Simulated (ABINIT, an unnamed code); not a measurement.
# How the form of the self-energy moves the gap of SnS2 (Berndtite-2T), part 2 of 2

Aim: compare treatments of exchange, screening and correlation for the gap of SnS2 (Berndtite-2T).

ABINIT 10.8.3; PBEsol and many-body steps on it, plane waves. Known limits of the many-body steps: not at the basis limit; no spin-orbit coupling; coarse k mesh.

So far. Step 4 (G0W0, Godby-Needs plasmon pole): The gap on the mesh goes from 1.82 eV to 2.80 eV, a correction of +0.98 eV. Step 5 (G0W0, von der Linden-Horsch plasmon pole): Against G0W0 in ABINIT (3×3×2 mesh, 98 bands, screening to 141.5 eV, Godby-Needs plasmon pole), the gap moves by +0.095 eV.

The database entry behind the starting cell differs from later determinations by our own check (c about 0.5 % short), so it need not match the best structure at ambient conditions.

## (6) G0W0, Hybertsen-Louie plasmon pole

Level of this step: G0W0 on PBEsol, plane waves, norm-conserving pseudopotentials (ABINIT).

run.abi reads:

```
acell 3*1.0 Angstrom
rprim 
  3.639000000016 -0.000000000004 0.000000000000
  -1.819500000005 3.151466444388 0.000000000000
  0.000000000000 0.000000000000 5.868000000000
ntypat 2
znucl 50 16
natom 3
typat 1 2 2
xred 
  0.000000000000 0.000000000000 0.000000000000
  0.333333333333 0.666666666667 0.250000000000
  0.666666666667 0.333333333333 0.750000000000
pp_dirpath "pseudos"
pseudos "Sn.upf, S.upf"
ecut 38
ngkpt 3 3 2
nshiftk 1
shiftk 0 0 0
kptopt 1
chksymbreak 0
istwfk *1
occopt 1
irdwfk 1
optdriver 4
nband 98
gwcalctyp 0
ecutsigx 38
symsigma 1
nkptgw 2
kptgw 
  0.0000000000 0.0000000000 0.0000000000
  0.3333333333 0.0000000000 0.5000000000
bdgw 
  15 19
  16 19
ecuteps 5.2
irdscr 1
ppmodel 2
indata_prefix "in"
outdata_prefix "out"
tmpdata_prefix "tmp"
```

Run with:

```console
$ OMP_NUM_THREADS=1 mpirun -n 4 abinit run.abi > log
```

Numbers of over 12 decimals in the logs are rounded to 6 here.

Output:

```text
.Version 10.8.3 of ABINIT. v10.8.2 released Aug 2026.

 Symmetries : space group P-3 m 1 (#164); Bravais hP (primitive hexag.)
[... echo of the input left out ...]
== DATASET  1 ==================================================================
-   mpi_nproc: 4, omp_nthreads: 1 (-1 if OMP is not activated)

--- !DatasetInfo
iteration_state: {dtset: 1, }
dimensions: {natom: 3, nkpt: 6, mband: 98, nsppol: 1, nspinor: 1, nspden: 1, mpw: 5155, }
cutoff_energies: {ecut:  38.0, pawecutdg:  -1.0, }
[...]
Band     E0 <VxcDFT>   SigX SigC(E0)      Z dSigC/dE  Sig(E)    E-E0       E
[...]
18   6.643 -12.888  -8.910  -3.659   0.849  -0.177 -12.617   0.271   6.914
       19   9.670 -11.087  -6.245  -4.396   0.854  -0.171 -10.706   0.381  10.050

== END DATASET(S) ==============================================================
================================================================================

 -outvars: echo values of variables after computation  --------
           etotal      0.0000000000E+00
            nband          98
             nkpt           6
          spgroup         164
 [... the other variables as echoed above ...]

 Calculation completed.
```

Numbers from this step:

```yaml
g0w0_gap_on_the_points_computed: 2.773 eV
starting_gap_on_the_mesh: 1.819 eV
k_of_the_valence_top: 0, 0, 0
k_of_the_conduction_bottom: 0.3333, 0, 0.5
least_direct_g0w0_gap_on_the_computed_points: 2.865 eV
```

Against G0W0 in ABINIT (3×3×2 mesh, 98 bands, screening to 141.5 eV, Godby-Needs plasmon pole), the gap moves by −0.028 eV.

## (7) One-shot Hartree-Fock

This step: one-shot Hartree-Fock on PBEsol, plane waves, norm-conserving pseudopotentials.

run.abi: that of step 6 with these lines changed.

```diff
@@ -25,4 +25,4 @@
 optdriver 4
-nband 98
-gwcalctyp 0
+nband 21
+gwcalctyp 5
 ecutsigx 38
@@ -36,5 +36,4 @@
   16 19
-ecuteps 5.2
-irdscr 1
-ppmodel 2
+ixc_sigma 40
+fftgw 31
 indata_prefix "in"
```

Output:

```text
.Version 10.8.3 of ABINIT. v10.8.2 released Aug 2026.

 Symmetries : space group P-3 m 1 (#164); Bravais hP (primitive hexag.)
[... echo of the input left out ...]
== DATASET  1 ==================================================================
-   mpi_nproc: 4, omp_nthreads: 1 (-1 if OMP is not activated)

--- !DatasetInfo
iteration_state: {dtset: 1, }
dimensions: {natom: 3, nkpt: 6, mband: 21, nsppol: 1, nspinor: 1, nspden: 1, mpw: 5155, }
cutoff_energies: {ecut:  38.0, pawecutdg:  -1.0, }
[...]
Band     E0 <VxcDFT>   SigX SigC(E0)      Z dSigC/dE  Sig(E)    E-E0       E
[...]
18   6.643 -12.888  -8.910   0.000   1.000   0.000  -8.910   3.978  10.621
       19   9.670 -11.087  -6.245   0.000   1.000   0.000  -6.245   4.842  14.512

== END DATASET(S) ==============================================================
================================================================================

 -outvars: echo values of variables after computation  --------
           etotal      0.0000000000E+00
            nband          21
             nkpt           6
          spgroup         164
 [... the other variables as echoed above ...]

 Calculation completed.
```

This step gave:

* quasiparticle gap on the points computed: 8.448 eV
* starting gap on the mesh: 1.819 eV
* k of the valence top: 0, 0, 0
* k of the conduction bottom: 0.3333, 0, 0.5
* least direct quasiparticle gap on the computed points: 8.801 eV

Against G0W0 in ABINIT (3×3×2 mesh, 98 bands, screening to 141.5 eV, Godby-Needs plasmon pole), the gap moves by +5.647 eV.

## (8) The runs together

```
                                     run   mesh  bands  screening cutoff (eV)  DFT gap (eV)  gap on the mesh (eV)  direct (eV)  ε∞ used
          G0W0, Godby-Needs plasmon pole  3×3×2     98                  141.5         1.819                 2.801        2.864    11.86
G0W0, von der Linden-Horsch plasmon pole  3×3×2     98                  141.5         1.819                 2.896        2.965    11.86
      G0W0, Hybertsen-Louie plasmon pole  3×3×2     98                  141.5         1.819                 2.773        2.865    11.86
                   one-shot Hartree-Fock  3×3×2      -                      -         1.819                 8.448        8.801        -
```

## (9) Results

| Item | Value |
| --- | --- |
| G0W0, Godby-Needs plasmon pole | 2.801 eV |
| G0W0, von der Linden-Horsch plasmon pole | 2.896 eV |
| G0W0, Hybertsen-Louie plasmon pole | 2.773 eV |
| one-shot Hartree-Fock | 8.448 eV |
| known limits | not at the basis limit; no spin-orbit coupling; coarse k mesh |

G0W0, von der Linden-Horsch plasmon pole: +0.095 eV against G0W0, Godby-Needs plasmon pole. G0W0, Hybertsen-Louie plasmon pole: −0.028 eV against G0W0, Godby-Needs plasmon pole. One-shot Hartree-Fock: +5.647 eV against G0W0, Godby-Needs plasmon pole. Bare exchange alone opens the gap to 8.45 eV; against G0W0, correlation takes back 5.65 eV. Bands and cutoff are finite, so the gap is not at the basis limit. The miss can reach some tenths of an eV and take either sign; the mesh is an error of its own. In the G0W0 runs levels were corrected at 2 k points alone, so a gap called «on the mesh» is the least over those, and an edge elsewhere would be missed. A denser mesh or path gives a starting gap of 1.32 eV: the GW mesh misses a band edge, so its gaps are not the fundamental one. The 3×3×2 mesh is coarse for this cell, which bears on the long-range parts of exchange and screening. The many-body steps are scalar-relativistic: spin-orbit coupling is not in them.

[Paths, hosts, dates, memory and timing lines, banners, echoed tables and standing remarks are left out of the program output.]

[Logs are printed without paths, hosts, clocks, repeated set-up lines and the standing remarks that a program may print on its own settings, such as how far it seeks lower states.]

[Runs of the session that timed out or met a known fault of the program may be left out.]

[Hosts, paths, dates, database ids (printed as entryN), source tags and the programs' standing remarks are cut or masked in the printed files.]

[G0W0 gaps are taken among the corrected bands and points alone; a level outside them can change the order at an edge.]

[Where the unnamed code stands beside ABINIT at settings called matched, ABINIT's density can come from a denser mesh and the files from another edition; pairs whose starting gaps differed by over 0.03 eV were left out, so agreement reads better than it is.]
